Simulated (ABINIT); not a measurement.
BeTe (F-43m), treated twice.

It takes space group F-43m (No. 216, cubic). Conventional cell: a = 5.663 Å, b = 5.663 Å, c = 5.663 Å, α = 90.00°, β = 90.00°, γ = 90.00°. Nearest to Be lie 4 Te at 2.45 Å. Te has 4 Be at 2.45 Å nearest. Farther neighbours and most contacts between anions are not listed.

```
Be Te
1.0
     0.00000    2.83146    2.83146
     2.83146    0.00000    2.83146
     2.83146    2.83146    0.00000
Be Te
1 1
Cartesian
  0.0000 0.0000 0.0000
  4.2472 4.2472 4.2472
```

The cell and positions are those that the Materials Project relaxed with its own functionals (PBE, PBE+U or r2SCAN), kept fixed. Spin-orbit coupling is left out unless a run names it.

The first (ABINIT, G0W0 on PBE, norm-conserving files, 6×6×6 mesh, 145 bands, screening to 190.5 eV, Godby-Needs plasmon pole) moved the gap on the mesh from 2.03 eV to 3.41 eV.

Q: What gap does the second give (ABINIT, G0W0 on PBE, norm-conserving files, 6×6×6 mesh, 145 bands, screening to 190.5 eV, Engel-Farid plasmon pole)?

3.44 eV, that is +0.03 eV from the first. These two treatments agree here; that need not hold for other pole counts or grids.

In the G0W0 run levels were corrected at 2 k points alone, so a gap called «on the mesh» is the least over those, and an edge elsewhere would be missed.

The norm-conserving file of at least one element keeps a d shell over frozen s and p shells of the same row. Exchange with those shells is missing from the self-energy, an error of 0.3 to 0.9 eV in cases checked, whose sign depends on which edge lies on those atoms.

Wall times in the study that this comes from, which may hold more runs than are used here (ABINIT, PBE, BeTe, 2 atoms, k-mesh 6×6×6, cutoff 38 Ha), all on 8 MPI ranks of Arm Neoverse V1, shared host:

| run | bands | screening cutoff | frequencies | runs | wall time |
| --- | --- | --- | --- | --- | --- |
| states at fixed density | 153 | – | – | 1 | 70 s |
| screening | 145 | 7 Ha | plasmon pole | 1 | 2.5 min |
| G0W0 self-energy | 145 | 7 Ha | plasmon pole | 2 | 10 to 19 s each |

Each time is that of one step. Some steps read the files of earlier runs, which need not all be listed here.

[Paths, hosts, dates, memory and timing lines, banners, echoed tables and standing remarks are left out of the program output.]

[Logs are printed without paths, hosts, clocks, repeated set-up lines and the standing remarks that a program may print on its own settings, such as how far it seeks lower states.]

[Runs of the session that timed out or met a known fault of the program may be left out.]

[Hosts, paths, dates, database ids (printed as entryN), source tags and the programs' standing remarks are cut or masked in the printed files.]

[G0W0 gaps are taken among the corrected bands and points alone; a level outside them can change the order at an edge.]

[Where the unnamed code stands beside ABINIT at settings called matched, ABINIT's density can come from a denser mesh and the files from another edition; pairs whose starting gaps differed by over 0.03 eV were left out, so agreement reads better than it is.]
